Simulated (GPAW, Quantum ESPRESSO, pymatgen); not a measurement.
# How much do settings move the PBEsol cell of VPt3?

A determination of VPt3 (Metallurgical Transactions 4 455 1973; from the Crystallography Open Database) has the symmetry Pm-3m by its coordinates and, in the standard setting, a = 3.8790 Å; the temperature isn't stated. Of 1 other database entry left by a screen for date, conditions and known doubts (one for each paper, copies merged, outliers from papers on other subjects dropped), 1 agrees within 0.3 % on the edges; its volume differs by -0.7 %. The database also has entries of this formula in I4/mmm, which weren't examined. The calculations give a static lattice, without the thermal and zero-point expansion that the measured cell holds, so a cell somewhat smaller than measured can be the better one. Before PBEsol is judged against this, how far do numerical settings move its result?

Calculated with Quantum ESPRESSO 7.5; plane-wave DFT, scalar-relativistic, without spin-orbit coupling; levels PBEsol, program as each step says.

### 1. The structure

It takes space group Pm-3m (No. 221, cubic). The conventional cell has a = 3.879 Å, b = 3.879 Å, c = 3.879 Å, α = 90.00°, β = 90.00°, γ = 90.00°. V has 12 Pt at 2.74 Å nearest. Nearest to Pt lie 4 V at 2.74 Å and 8 Pt at 2.74 Å. Farther neighbours are not listed.

### 2. PBEsol, the base run (Quantum ESPRESSO, GBRV 1.5 ultrasoft)

PBEsol is the base level; it sets the cell against which the other runs are read. The cutoff is 544 eV.

Contents of pw.in:

```
&control
  calculation = 'vc-relax'
  pseudo_dir = './'
  outdir = './tmp'
  disk_io = 'none'
  tstress = .true.
  tprnfor = .true.
  forc_conv_thr = 3.89e-04
  etot_conv_thr = 1.0e-4
  nstep = 60
/
&system
  ibrav = 0
  nat = 4
  ntyp = 2
  ecutwfc = 40
  ecutrho = 240
  occupations = 'smearing'
  smearing = 'fd'
  degauss = 0.00367
  nspin = 2
  starting_magnetization(1) = 0.40
/
&electrons
  conv_thr = 2.0e-08
  mixing_beta = 0.4
  electron_maxstep = 120
/
&ions
/
&cell
  press_conv_thr = 0.15
/
ATOMIC_SPECIES
  V 50.941 v_pbesol_v1.4.uspp.F.UPF
  Pt 195.084 pt_pbesol_v1.4.uspp.F.UPF
CELL_PARAMETERS angstrom
  3.87900000 0.00000000 0.00000000
  0.00000000 3.87900000 0.00000000
  0.00000000 0.00000000 3.87900000
ATOMIC_POSITIONS crystal
  V 0.00000000 0.00000000 0.00000000
  Pt 0.00000000 0.50000000 0.50000000
  Pt 0.50000000 0.00000000 0.50000000
  Pt 0.50000000 0.50000000 0.00000000
K_POINTS automatic
  9 9 9 0 0 0
```

On the command line:

```
$ OMP_NUM_THREADS=1 mpirun -n 4 pw.x -nk 4 -in pw.in > pw.x.log
```

What it wrote:

```text
Program PWSCF v.7.5 starts

     This program is part of the open-source Quantum ESPRESSO suite
     for quantum simulation of materials; please cite
         "P. Giannozzi et al., J. Phys.:Condens. Matter 21 395502 (2009);
         "P. Giannozzi et al., J. Phys.:Condens. Matter 29 465901 (2017);
         "P. Giannozzi et al., J. Chem. Phys. 152 154105 (2020);
          URL
     in publications or presentations arising from this work. More details at

     Parallel version (MPI & OpenMP), running on       4 processor cores
     Number of MPI processes:                 4
     Threads/MPI process:                     1

     MPI processes distributed on     1 nodes
     35556 MiB available memory on the printing compute node when the environment starts

     Current dimensions of program PWSCF are:
     Max number of different atomic species (ntypx) = 10
     Max number of k-points (npk) =  40000
     Max angular momentum in pseudopotentials (lmaxx) =  4
     Message from routine setup:
     using ibrav=0 with symmetry is DISCOURAGED, use correct ibrav instead

     K-points division:     npool     =       4
     Subspace diagonalization in iterative solution of the eigenvalue problem:
     a serial algorithm will be used

     G-vector sticks info
     --------------------
     sticks:   dense  smooth     PW     G-vecs:    dense   smooth      PW
     Sum        1033     673    213                24837    13397    2301

     Using Slab Decomposition

     bravais-lattice index     =            0
     lattice parameter (alat)  =       7.3302  a.u.
     unit-cell volume          =     393.8728 (a.u.)^3
     number of atoms/cell      =            4
     number of atomic types    =            2
     number of electrons       =        61.00
     number of Kohn-Sham states=           37
     kinetic-energy cutoff     =      40.0000  Ry
     charge density cutoff     =     240.0000  Ry
     scf convergence threshold =      2.0E-08
     mixing beta               =       0.4000
     number of iterations used =            8  plain     mixing
     energy convergence thresh.=      1.0E-04
     force convergence thresh. =      3.9E-04
     press convergence thresh. =      1.5E-01
     Exchange-correlation= SLA  PW   PSX  PSC
                           (   1   4  10   8   0   0   0)
     nstep                     =           60

     celldm(1)=   7.330248  celldm(2)=   0.000000  celldm(3)=   0.000000
     celldm(4)=   0.000000  celldm(5)=   0.000000  celldm(6)=   0.000000

     crystal axes: (cart. coord. in units of alat)
               a(1) = (   1.000000   0.000000   0.000000 )
               a(2) = (   0.000000   1.000000   0.000000 )
               a(3) = (   0.000000   0.000000   1.000000 )

     reciprocal axes: (cart. coord. in units 2 pi/alat)
               b(1) = (  1.000000  0.000000  0.000000 )
               b(2) = (  0.000000  1.000000  0.000000 )
               b(3) = (  0.000000  0.000000  1.000000 )

     PseudoPot. # 1 for V  read from file:
     ./v_pbesol_v1.4.uspp.F.UPF
     Pseudo is Ultrasoft + core correction, Zval = 13.0
     Generated by new atomic code, or converted to UPF format
     Using radial grid of  853 points,  6 beta functions with:
                l(1) =   0
                l(2) =   0
                l(3) =   1
                l(4) =   1
                l(5) =   2
                l(6) =   2
     Q(r) pseudized with  8 coefficients,  rinner =    1.100   1.100   1.100
                                                       1.100   1.100

     PseudoPot. # 2 for Pt read from file:
     ./pt_pbesol_v1.4.uspp.F.UPF
     Pseudo is Ultrasoft + core correction, Zval = 16.0
     Generated by new atomic code, or converted to UPF format
     Using radial grid of  985 points,  6 beta functions with:
                l(1) =   0
                l(2) =   0
                l(3) =   1
                l(4) =   1
[...]
Q(r) pseudized with  8 coefficients,  rinner =    1.300   1.300   1.300
                                                       1.300   1.300

     atomic species   valence    mass     pseudopotential
     V                13.00    50.94100     V ( 1.00)
     Pt               16.00   195.08400     Pt( 1.00)

     Starting magnetic structure
     atomic species   magnetization
     V               0.400
     Pt              0.000

     48 Sym. Ops., with inversion, found

   Cartesian axes

     site n.     atom                  positions (alat units)
         1        V      tau(   1) = (   0.0000000   0.0000000   0.0000000  )
         2        Pt     tau(   2) = (   0.0000000   0.5000000   0.5000000  )
         3        Pt     tau(   3) = (   0.5000000   0.0000000   0.5000000  )
         4        Pt     tau(   4) = (   0.5000000   0.5000000   0.0000000  )

     number of k points=    35  Fermi-Dirac smearing, width (Ry)=  0.0037
     [... k-point list left out ...]

     Dense  grid:    24837 G-vectors     FFT dimensions: (  40,  40,  40)

     Smooth grid:    13397 G-vectors     FFT dimensions: (  30,  30,  30)

     Estimated max dynamical RAM per process >      69.76 MB

     Estimated total dynamical RAM >     242.66 MB

     Check: negative core charge=   -0.000002
[...]
Using radial grid of  985 points,  6 beta functions with:
[...]
l(2) =   0
                l(3) =   1
                l(4) =   1
                l(5) =   2
                l(6) =   2
     Q(r) pseudized with  8 coefficients,  rinner =    1.300   1.300   1.300
                                                       1.300   1.300

     atomic species   valence    mass     pseudopotential
     V                13.00    50.94100     V ( 1.00)
     Pt               16.00   195.08400     Pt( 1.00)

     Starting magnetic structure
     atomic species   magnetization
     V               0.120
     Pt             -0.006

     48 Sym. Ops., with inversion, found

   Cartesian axes

     site n.     atom                  positions (alat units)
         1        V      tau(   1) = (   0.0000000   0.0000000   0.0000000  )
         2        Pt     tau(   2) = (   0.0000000   0.4980328   0.4980328  )
         3        Pt     tau(   3) = (   0.4980328   0.0000000   0.4980328  )
         4        Pt     tau(   4) = (   0.4980328   0.4980328   0.0000000  )

     number of k points=    35  Fermi-Dirac smearing, width (Ry)=  0.0037
     [... k-point list left out ...]

     Dense  grid:    24405 G-vectors     FFT dimensions: (  40,  40,  40)

     Smooth grid:    13301 G-vectors     FFT dimensions: (  30,  30,  30)

     Estimated max dynamical RAM per process >      69.24 MB

     Estimated total dynamical RAM >     241.22 MB

     Check: negative core charge=   -0.000002
     Generating pointlists ...

     Initial potential from superposition of free atoms

     starting charge      59.4988, renormalised to      61.0000

[...]
Starting wfcs are   46 randomized atomic wfcs

[...]
per-process dynamical memory:    49.0 Mb

     Self-consistent Calculation

[...]
total energy              =    -776.77411579 Ry
[...]
iteration # 14     ecut=    40.00 Ry     beta= 0.40
     Davidson diagonalization with overlap
     ethr =  1.81E-08,  avg # of iterations =  2.4

[...]
total cpu time spent up to now is      107.3 secs

     total energy              =    -776.77413012 Ry
     estimated scf accuracy    <       0.00001443 Ry

     total magnetization       =     1.26 Bohr mag/cell
     absolute magnetization    =     1.77 Bohr mag/cell

     iteration # 15     ecut=    40.00 Ry     beta= 0.40
     Davidson diagonalization with overlap
     ethr =  1.81E-08,  avg # of iterations =  1.0

[...]
total cpu time spent up to now is      108.7 secs

     total energy              =    -776.77413007 Ry
     estimated scf accuracy    <       0.00000394 Ry

     total magnetization       =     1.26 Bohr mag/cell
     absolute magnetization    =     1.77 Bohr mag/cell

     iteration # 16     ecut=    40.00 Ry     beta= 0.40
     Davidson diagonalization with overlap
     ethr =  6.46E-09,  avg # of iterations =  1.2

     negative rho (up, down):  2.482E-01 2.504E-01

     total cpu time spent up to now is      110.1 secs

     total energy              =    -776.77413035 Ry
     estimated scf accuracy    <          7.4E-09 Ry

     total magnetization       =     1.26 Bohr mag/cell
     absolute magnetization    =     1.77 Bohr mag/cell

     iteration # 17     ecut=    40.00 Ry     beta= 0.40
     Davidson diagonalization with overlap
     ethr =  1.21E-11,  avg # of iterations =  4.5

     negative rho (up, down):  2.482E-01 2.504E-01

     total cpu time spent up to now is      112.6 secs

     total energy              =    -776.77413037 Ry
     estimated scf accuracy    <          6.1E-09 Ry

     total magnetization       =     1.26 Bohr mag/cell
     absolute magnetization    =     1.77 Bohr mag/cell

     iteration # 18     ecut=    40.00 Ry     beta= 0.40
     Davidson diagonalization with overlap
     ethr =  9.95E-12,  avg # of iterations =  1.9

     negative rho (up, down):  2.482E-01 2.504E-01

     Magnetic moment per site  (integrated on atomic sphere of radius R)
     atom   1 (R=0.292)  charge= 11.4631  magn=  1.3772
     atom   2 (R=0.292)  charge= 14.0375  magn= -0.0772
     atom   3 (R=0.292)  charge= 14.0375  magn= -0.0772
     atom   4 (R=0.292)  charge= 14.0375  magn= -0.0772

     total cpu time spent up to now is      114.2 secs

     End of self-consistent calculation
     [... eigenvalues left out ...]
     the Fermi energy is    22.0213 ev

!    total energy              =    -776.77413037 Ry
     estimated scf accuracy    <          1.2E-10 Ry
     smearing contrib. (-TS)   =      -0.00255313 Ry
     internal energy E=F+TS    =    -776.77157724 Ry

     The total energy is F=E-TS. E is the sum of the following terms:
     one-electron contribution =    -102.28269194 Ry
     hartree contribution      =     101.31818557 Ry
     xc contribution           =    -189.57928724 Ry
     ewald contribution        =    -586.22778364 Ry

     total magnetization       =     1.26 Bohr mag/cell
     absolute magnetization    =     1.77 Bohr mag/cell

     convergence has been achieved in  18 iterations

     negative rho (up, down):  2.482E-01 2.504E-01

     Forces acting on atoms (cartesian axes, Ry/au):

     atom    1 type  1   force =     0.00000000    0.00000000    0.00000000
     atom    2 type  2   force =     0.00000000    0.00000000    0.00000000
     atom    3 type  2   force =     0.00000000    0.00000000    0.00000000
     atom    4 type  2   force =     0.00000000    0.00000000    0.00000000

     Total force =     0.000000     Total SCF correction =     0.000000

     Computing stress (Cartesian axis) and pressure

     negative rho (up, down):  2.482E-01 2.504E-01
          total   stress  (Ry/bohr**3)                   (kbar)     P=       -0.01
  -0.00000009   0.00000000   0.00000000           -0.01        0.00        0.00
   0.00000000  -0.00000009   0.00000000            0.00       -0.01        0.00
   0.00000000   0.00000000  -0.00000009            0.00        0.00       -0.01

     Message from routine punch:
     Nothing written, as per user request (disk_io='none')

     [... timings left out ...]
=------------------------------------------------------------------------------=
   JOB DONE.
=------------------------------------------------------------------------------=
```

Run time: 1.9 min. Hardware: 4 MPI ranks of Arm Neoverse V1, shared host; peak memory 0.45 GiB; 7.7 min of CPU time.

The steps of the relaxation:

```
step  energy less that of the first step (eV)  largest force (eV/Å)  volume (Å³)
   1                                   0.0000                0.0000        58.37
   2                                  -0.0059                0.0000        57.42
   3                                  -0.0069                0.0000        57.69
   4                                  -0.0069                0.0000        57.68
   5                                  -0.0034                0.0000        57.68
```

```
conventional cell, symmetrised  before  after  change
                         a (Å)   3.879  3.864  -0.4 %
                         b (Å)   3.879  3.864  -0.4 %
                         c (Å)   3.879  3.864  -0.4 %
              volume (Å³/atom)   14.59  14.42  -1.2 %
```

Final coordinates:

```
V Pt
1.0
     3.86374    0.00000    0.00000
     0.00000    3.86374    0.00000
     0.00000    0.00000    3.86374
V Pt
1 3
Direct
  0.00000 0.00000 0.00000
  0.00000 0.50000 0.50000
  0.50000 0.00000 0.50000
  0.50000 0.50000 0.00000
```

Quantum ESPRESSO ends a cell relaxation with one calculation on a basis chosen anew, whose energy isn't comparable with those of the walk. The program keeps the symmetry of the start, so no distortion to lower symmetry was tested.

Conventional cell: a = 3.8637 Å (-0.39 %); volume 14.420 Å³ an atom; total moment 1.26 μB a primitive cell.

PBEsol: volume error -1.2 %.

### 3. PBEsol, cutoff 735 eV

This run takes the base input with another plane-wave cutoff, for wavefunctions and density alike. Stress converges more slowly with the basis than energy does, so cells feel a low cutoff first.

Changes to pw.in since step 2:

```diff
@@ -15,4 +15,4 @@
   ntyp = 2
-  ecutwfc = 40
-  ecutrho = 240
+  ecutwfc = 54
+  ecutrho = 324
   occupations = 'smearing'
```

What it wrote:

```text
[banner, memory and clock lines left out]
Program PWSCF v.7.5 starts

          URL

     Message from routine setup:
     using ibrav=0 with symmetry is DISCOURAGED, use correct ibrav instead

     G-vector sticks info

     bravais-lattice index     =            0
     lattice parameter (alat)  =       7.3302  a.u.
     unit-cell volume          =     393.8728 (a.u.)^3
     number of atoms/cell      =            4
[...]
Computing stress (Cartesian axis) and pressure

     negative rho (up, down):  2.551E-01 2.571E-01
          total   stress  (Ry/bohr**3)                   (kbar)     P=        0.09
[...]
0.00000000   0.00000061   0.00000000            0.00        0.09        0.00
   0.00000000   0.00000000   0.00000061            0.00        0.00        0.09

     Message from routine punch:
     Nothing written, as per user request (disk_io='none')

     [... timings left out ...]
[key lines of the parts left out:]
!    total energy              =    -776.77890924 Ry
total magnetization       =     1.26 Bohr mag/cell
the Fermi energy is    21.9512 ev
convergence has been achieved in  18 iterations
```

Run time: 3.2 min. Hardware: 4 MPI ranks; peak memory 0.56 GiB.

Conventional cell: a = 3.8669 Å (-0.31 %); volume 14.455 Å³ an atom; total moment 1.26 μB a primitive cell.

PBEsol, cutoff 735 eV: volume error -0.9 %, against -1.2 % for PBEsol; the edges move by 0.08 % at most.

### 4. PBEsol, k-mesh 7×7×7

This run takes the base input with another k-mesh, to see whether the cell has converged in Brillouin-zone sampling.

Changes to pw.in since step 3:

```diff
@@ -15,4 +15,4 @@
   ntyp = 2
-  ecutwfc = 54
-  ecutrho = 324
+  ecutwfc = 40
+  ecutrho = 240
   occupations = 'smearing'
@@ -46,2 +46,2 @@
 K_POINTS automatic
-  9 9 9 0 0 0
+  7 7 7 0 0 0
```

What it wrote:

```text
[banner, memory and clock lines left out]
Program PWSCF v.7.5 starts

          URL

     Message from routine setup:
     using ibrav=0 with symmetry is DISCOURAGED, use correct ibrav instead

     G-vector sticks info

     bravais-lattice index     =            0
     lattice parameter (alat)  =       7.3302  a.u.
     unit-cell volume          =     393.8728 (a.u.)^3
     number of atoms/cell      =            4
[...]
Computing stress (Cartesian axis) and pressure

     negative rho (up, down):  2.482E-01 2.504E-01
          total   stress  (Ry/bohr**3)                   (kbar)     P=        0.03
[...]
0.00000000   0.00000017   0.00000000            0.00        0.03        0.00
   0.00000000   0.00000000   0.00000017            0.00        0.00        0.03

     Message from routine punch:
     Nothing written, as per user request (disk_io='none')

     [... timings left out ...]
[key lines of the parts left out:]
!    total energy              =    -776.77408107 Ry
total magnetization       =     1.28 Bohr mag/cell
the Fermi energy is    22.0315 ev
convergence has been achieved in  18 iterations
```

The job ended after 70 s (4 MPI ranks; peak memory 0.43 GiB).

Conventional cell: a = 3.8640 Å (-0.39 %); volume 14.423 Å³ an atom; total moment 1.28 μB a primitive cell.

PBEsol, k-mesh 7×7×7: volume error -1.2 %, against -1.2 % for PBEsol; the edges move by 0.01 % at most.

### 5. PBEsol, cutoff 408 eV

This run takes the base input with another plane-wave cutoff, for wavefunctions and density alike. Stress converges more slowly with the basis than energy does, so cells feel a low cutoff first.

Changes to pw.in since step 4:

```diff
@@ -15,4 +15,4 @@
   ntyp = 2
-  ecutwfc = 40
-  ecutrho = 240
+  ecutwfc = 30
+  ecutrho = 180
   occupations = 'smearing'
@@ -46,2 +46,2 @@
 K_POINTS automatic
-  7 7 7 0 0 0
+  9 9 9 0 0 0
```

What it wrote:

```text
[banner, memory and clock lines left out]
Program PWSCF v.7.5 starts

          URL

     Message from routine setup:
     using ibrav=0 with symmetry is DISCOURAGED, use correct ibrav instead

     G-vector sticks info

     bravais-lattice index     =            0
     lattice parameter (alat)  =       7.3302  a.u.
     unit-cell volume          =     393.8728 (a.u.)^3
     number of atoms/cell      =            4
[...]
Computing stress (Cartesian axis) and pressure

     negative rho (up, down):  2.727E-01 2.757E-01
          total   stress  (Ry/bohr**3)                   (kbar)     P=      -17.19
[...]
0.00000000  -0.00011687   0.00000000            0.00      -17.19        0.00
   0.00000000   0.00000000  -0.00011687            0.00        0.00      -17.19

     Message from routine punch:
     Nothing written, as per user request (disk_io='none')

     [... timings left out ...]
[key lines of the parts left out:]
!    total energy              =    -776.75732465 Ry
total magnetization       =     1.26 Bohr mag/cell
the Fermi energy is    22.4080 ev
convergence has been achieved in  18 iterations
```

The job ended after 71 s (4 MPI ranks; peak memory 0.36 GiB; 4.7 min of CPU time).

Conventional cell: a = 3.8467 Å (-0.83 %); volume 14.230 Å³ an atom; total moment 1.26 μB a primitive cell.

The last calculation, on a fresh basis, leaves -1.72 GPa. So large a residue means that the walk and the final basis disagree, and the cell can't be trusted at this setting.

PBEsol, cutoff 408 eV: volume error -2.5 %, against -1.2 % for PBEsol; the edges move by 0.44 % at most.

It is left out of the comparison.

(Continued in part 2 of 2.)

[Logs are printed without paths, hosts, clocks, repeated set-up lines and the standing remarks that a program may print on its own settings, such as how far it seeks lower states.]

[Hosts, paths, dates, database ids (printed as entryN), source tags and the programs' standing remarks are cut or masked in the printed files.]

[Quantum ESPRESSO's closing line is left out.]
